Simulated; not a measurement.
# The interstitial Li_i (void) in In2O3 (R-3c) at charge +1, part 2 of 2

How does the lattice of In2O3 (R-3c) respond to Li_i (void) at charge +1, and which states lie at the filling edge? The model is a cell of 80 host atoms with 1 Li put in.

Plane-wave PAW DFT, r2SCAN; relaxation and single points of a defect supercell at fixed charge in a uniform background.

So far: The starting structure; Relaxation, r2SCAN.

## 3. Single point

Level of this step: plane-wave PAW DFT, r2SCAN; single point of a charged defect supercell on the structure relaxed with r2SCAN; PAW set soft_1.

The relaxed structure is kept and the sampling changed to a 2×2×2 shifted mesh. This run also reports how far each state near the gap is spread.

The sampling is now a 2×2×2 shifted mesh.

The input, qp1.point/input.yaml:

```yaml
crystal:
  checkpoint: "../qp1.relax.run"
  host: checkpoint
total_charge: 1
basis:
  ecutwfc: 500
  xc_grid: 2
hamiltonian:
  xc: r2scan
  pseudopotentials: { kind: paw, paw: { folder: soft_1 } }
kpoints:
  mp_grid: { grid: [2, 2, 2], shift: [0.5, 0.5, 0.5] }
scf:
  occupations: { method: fermi_dirac, width: 0.01 }
  max_iter: 80
output:
  forces: true
  eigenvalues: true
  charged_corrections:
    epsilon: [5.22, 5.22, 4.98]
    static_epsilon: [12.14, 12.14, 15.15]
    defect_position: [0.266581, 0.22134, 0.262079]
  eigenstates: { localisation: true }
  populations: true
  band_densities: [{ bands: [v1, v1] }, { bands: [c1, c1] }]
  write_density: true
  write_potential: true
  volumetric_format: npy
checkpoint:
  read: "../qp1.relax.run"
  write: "../qp1.point.run"
  compress: false
  write_wavefunctions: false
  write_every: 100000
```

Started as:

```sh
$ dft run input.yaml --threads 4 --pin off --max-ram 15073MiB --backend cpu --events-out ev --progress --plain --runs-dir out
```

Numbers of over 12 decimals in the logs are rounded to 6 here.

The program printed:

```text
[...]
crystal.checkpoint: the structure is that of <dir>, a `relax` run, at its step 9: its result, under r2scan at a charge of 1 e; 81 atoms read, 0 with a starting moment; crystal.structure_sha256 for this input is
[...]
Crystal: 81 atoms, lattice volume = 1020.616 Å³
Basis set: ecut = 500 eV, 25859 PW (Γ), exchange–correlation on 180×180×180 points (8 copies of the dense FFT grid, shifted against one another)
Bands: 434, of which v1, the nominal top of the filled ones, is band 353 counted from 1 (352 counted from 0)
Symmetry: 1 space group operations
[...]
k-points: 4 of 8 (time reversal used)
[...]
SCF iter   6: F=-207110.541331 eV  HF=-207110.541331 eV  |F-HF|=1.05e-8  |Δ(HF+E_count)|=   2.12e-7  Δρ=2.16e-6  dr2=4.05e-8  dr2_τ=3.87e-9  ethr=1.42e-11  ⟨swp⟩=6.0  Hψ=10844  notcnv=0
SCF 1 converged in 6 iterations: F = -207110.541331 eV  dr2 = 4.05e-8
[...]
SCF converged after 6 iterations
Free energy (F): -207110.541331 eV
[...]
Internal energy: -207110.541331 eV  (E = F + TS)
E sigma→0 (E₀):  -207110.541331 eV
Fermi energy:    9.655203 eV
[...]
--- Forces (eV/Å), atoms counted from 1 ---
  atom   1  In     0.00100205    -0.00034500     0.00137822
  atom   2  In    -0.00098214     0.00016427    -0.00022089
  atom   3  In     0.00063247     0.00060004    -0.00109439
  [... 1 atom left out ...]
  atom   5  O     -0.00483879    -0.01636901    -0.00495790
  atom   6  O     -0.01242454     0.01307304    -0.00479480
  atom   7  O      0.01710512     0.00426612    -0.00616288
  atom   8  O      0.00440741     0.01759075     0.00624433
  atom   9  O     -0.01708531    -0.00460155     0.00474403
  atom  10  O      0.01219784    -0.01257518     0.00488336
  [... 11 atoms left out ...]
  atom  22  In     0.00231966    -0.00202586    -0.00069361
  [... 58 atoms left out ...]
  atom  81  Li    -0.00241416     0.00240116    -0.00004341
  max |Σ_I F_I| component: 2.81e-5 eV/Å
[...]
F Makov-Payne    = n/a  (the rows are of the electrons' constant alone; dft place-levels tells what screens the charge)
[...]
--- Band table (eV) ---
[...]
[... further k-points left out ...]
--- Löwdin populations: 81 sites ---
  site symbol       q [e]
     0     In     11.8188
     1     In     11.7292
     2     In     11.8188
  [... 1 atom left out ...]
     4      O      6.8131
     5      O      6.8135
     6      O      6.8152
     7      O      6.8148
     8      O      6.8127
     9      O      6.8143
  [... 11 atoms left out ...]
    21     In     11.7434
  [... 58 atoms left out ...]
    80     Li      2.1286
  spilling = 0.003716 (of n_electrons = 706.000000)
--- Band densities, each state counted as filled ---
  window                                       electrons  max residual (eV)  cut levels
  bands: [v1, v1]                               2.000000             2.1e-9           1
  bands: [c1, c1]                               2.000000             4.4e-5           0
```

Wall time 4.3 min (4 threads of Arm Neoverse V1, shared host); peak memory 9.5 GiB.

Under r2SCAN at a 2×2×2 shifted mesh the largest force component on this structure is 0.02 eV/Å.

From eigenstates.tsv, first k-point; energies on the run's zero. The participation number counts the atoms that a state is spread over, of 81; bands count from 0.

```
spin  band  energy (eV)  occupation  participation  largest share on  share
both   347        8.440        2.00           43.0               O50   0.04
both   348        8.465        2.00           42.6               O59   0.05
both   349        8.465        2.00           42.6               O35   0.06
both   350        8.487        2.00           45.2               O77   0.04
both   351        8.505        2.00           38.0               O49   0.06
both   352        8.505        2.00           38.0               O26   0.06
both   353       10.782        0.00           80.1               In2   0.01
both   354       12.597        0.00           80.0               In2   0.01
both   355       13.884        0.00           59.2               In2   0.04
both   356       13.893        0.00           67.1              In44   0.03
both   357       13.893        0.00           67.1              In22   0.03
```

Under r2SCAN at the first k-point of a 2×2×2 shifted mesh, the highest filled state is spread over 38 of 81 atoms, and the lowest empty one, 2.28 eV above it, is spread over 80 of 81 atoms.

Löwdin populations of the atoms near the centre, and their excess over far atoms of the same element, which can also hold differences between inequivalent host sites (the log counts sites from 0):

```
atom  distance from the centre (Å)  electrons  excess
Li81                          0.25      2.129       -
  O8                          1.99      6.815   0.035
  O7                          1.99      6.815   0.036
  O6                          2.19      6.814   0.034
 O10                          2.19      6.814   0.035
  O5                          2.38      6.813   0.034
  O9                          2.38      6.813   0.033
 In3                          2.41     11.819   0.088
```

Smooth density of the highest filled band in the ac plane at fractional y = 0.221, through the centre, with atoms of O and In and Li within 0.45 Å of it.

Ten steps, logarithmic in the rise over the least value, from '0' (0.000 Å⁻³) to '9' (0.052 Å⁻³), each cell a mean:
```
001356521002344210025764200257631
000145541000011100012454210013331
000012321000000000000122200000010
000000010000000000000000000000000
001100000001222100000000000011110
100000000002344310000000000012221
100132000001245421001210000012332
100034300110023321001331001001222
000013320233200110000232112331011
001100110257641000011111014675310
012332100147873100134320013699631
012576410024886300146641002589852
101367641002576410035763100258863
100134542000123310002443100013443
000001221000000100000122100000111
000000000000000000000000000000000
000000000001121100000000000011000
000000000001233210000000000023221
100010000000123321002210000012332
100132000000012221002331000001222
000023200222100000001342001211000
011111100355420000132221013454200
013442000258852101246531013587520
002465210136874200146763102588631
```
Columns run along a (11.6 Å), rows up along c (11.6 Å). Atoms in or near the plane, at fractional coordinates: O at (0.36, 0.04), In at (0.18, 0.68), O at (0.37, 0.53), O at (0.13, 0.97), In at (0.68, 0.18), O at (0.87, 0.02), In at (0.68, 0.68), O at (0.88, 0.52), Li at (0.25, 0.25).

Smooth density of the lowest empty band in the ac plane at fractional y = 0.221, through the centre, with atoms of O and In and Li within 0.45 Å of it.

Ten even steps from '0' (0.03 × 1e-2 Å⁻³) to '9' (2.87 × 1e-2 Å⁻³), each cell a mean:
```
000023100000010000000110000002200
000000000010000000000000000000000
000000000011000000000000001110000
000000000000000000000000000100000
000000000000000000000000000000000
000000000000000000000000000000000
000000110000000000010011000000000
000000010000000000000000100000000
000000000000000000000000000000000
000000010001100000000001000010000
000000000005840000000000000275100
000021000001672000001210000049510
000002100000011000000110000001210
000000000000000000000000000000000
000000000000000000000000000110000
000000000000000000000000000000000
000000000000000000000000000000000
000000000000000000000000000000000
000000000000000000010011000000000
000000100000000000000000100000000
000000000000000000000000000000000
000000000001000000000001000000000
000000000016620000000000000374000
000131000003871000002210000169400
```
Columns run along a (11.6 Å), rows up along c (11.6 Å). Atoms in or near the plane, at fractional coordinates: O at (0.36, 0.04), In at (0.18, 0.68), O at (0.37, 0.53), O at (0.13, 0.97), In at (0.68, 0.18), O at (0.87, 0.02), In at (0.68, 0.68), O at (0.88, 0.52), Li at (0.25, 0.25).

Electrostatic potential energy in the ac plane at fractional y = 0.221, through the centre, with atoms of O and In and Li within 0.45 Å of it. With pseudopotentials it is smooth inside the atoms' cores, unlike the true potential.

Ten even steps from '0' (-26 eV) to '9' (15 eV), each cell a mean:
```
999721489888757999996338998963269
999986798877899999999989987788899
999999999864579999999999986557899
999999999875458999999999997545789
999999999987667899989999999876789
987667899999988899866689999998889
985212479999999999741125899999999
986200037999999999841001589999999
998510015899999999974000269999999
999873225763589999998632368668999
899988777850017989986787788201599
889734799984002888883148999600069
999841389988756899997327999973269
999997789887889999999989987788999
999999999876678999999999987557899
999999888887667899999999998645789
999998744688878899989999999876789
988788740158988998866689999998888
875335775358999998731136899999999
984100368888999999840001689999999
997300037899999999973000379999999
999741136843599999998532368679999
999877667830028989986787787101699
898414888972005888872259998400179
```
Columns run along a (11.6 Å; values clipped at the 3rd and 97th percentile), rows up along c (11.6 Å). Atoms in or near the plane, at fractional coordinates: O at (0.36, 0.04), In at (0.18, 0.68), O at (0.37, 0.53), O at (0.13, 0.97), In at (0.68, 0.18), O at (0.87, 0.02), In at (0.68, 0.68), O at (0.88, 0.52), Li at (0.25, 0.25).

From the caveats of place-levels on the r2SCAN run of this state at a 2×2×2 shifted mesh, each cut to its opening words:

- charge +1: it parts from the run at its places by a charge that spreads by about 4.4 Å along one vector (1.6 Å or more is wide), by its potential at epsilon [5.22, 5.22, [...]

## 4. Results

```
charge                                                                 : +1
total moment                                                           : none, the run has no spin polarisation
energy gained in the first finished relaxation of this state as set up : 2.92 eV, from the start as set up
largest displacement from the places given at the start                : 0.31 Å
neighbours of Li81                                                     : O 2.16, O 2.16, O 2.17, O 2.18, O 2.19, O 2.19 Å
highest filled state at the first k-point                              : spread over 38 of 81 atoms
lowest empty state at the first k-point                                : 2.28 eV above it, spread over 80 of 81 atoms
```

What this shows: At charge +1 the cell relaxes by 2.92 eV from its start (a figure that depends in part on that start) in its first finished relaxation; after the last one (r2SCAN) atoms stand up to 0.31 Å from the places given at the start; at the first k-point the highest filled state is spread over 38 of 81 atoms and the lowest empty one lies 2.28 eV above it. place-levels (r2SCAN) holds charge +1 at 0 μB, and puts (+1/0) at 1.82 eV (with band filling) above the valence top, with a gap of 1.80 eV. The energy fell by 2.924 eV from the randomly displaced start; against the sites as typed, In3 ends farthest off, by 0.31 Å, once the mean shift is taken out. Against a neutral run at the same places, place-levels reads the difference in charge as wide (4.38 Å where it is widest against the cell, wide from 1.57 Å); the carrier so read can be that of either run. Keep in mind: r2SCAN makes the gap too small and tends to spread out bound carriers; spin–orbit coupling, which can matter with heavy atoms, is left out.

[Logs are printed without paths, hosts, clocks, repeated set-up lines and the standing remarks that a program may print on its own settings, such as how far it seeks lower states.]

[Hosts, paths, dates, database ids (printed as entryN), source tags and the programs' standing remarks are cut or masked in the printed files.]

[A defect's name tells the site on which it was built; relaxed atoms can leave that site.]

[For some hosts the program warned that the k-mesh of the response run may be too coarse for force constants and the static dielectric constant; such warnings are not shown here.]
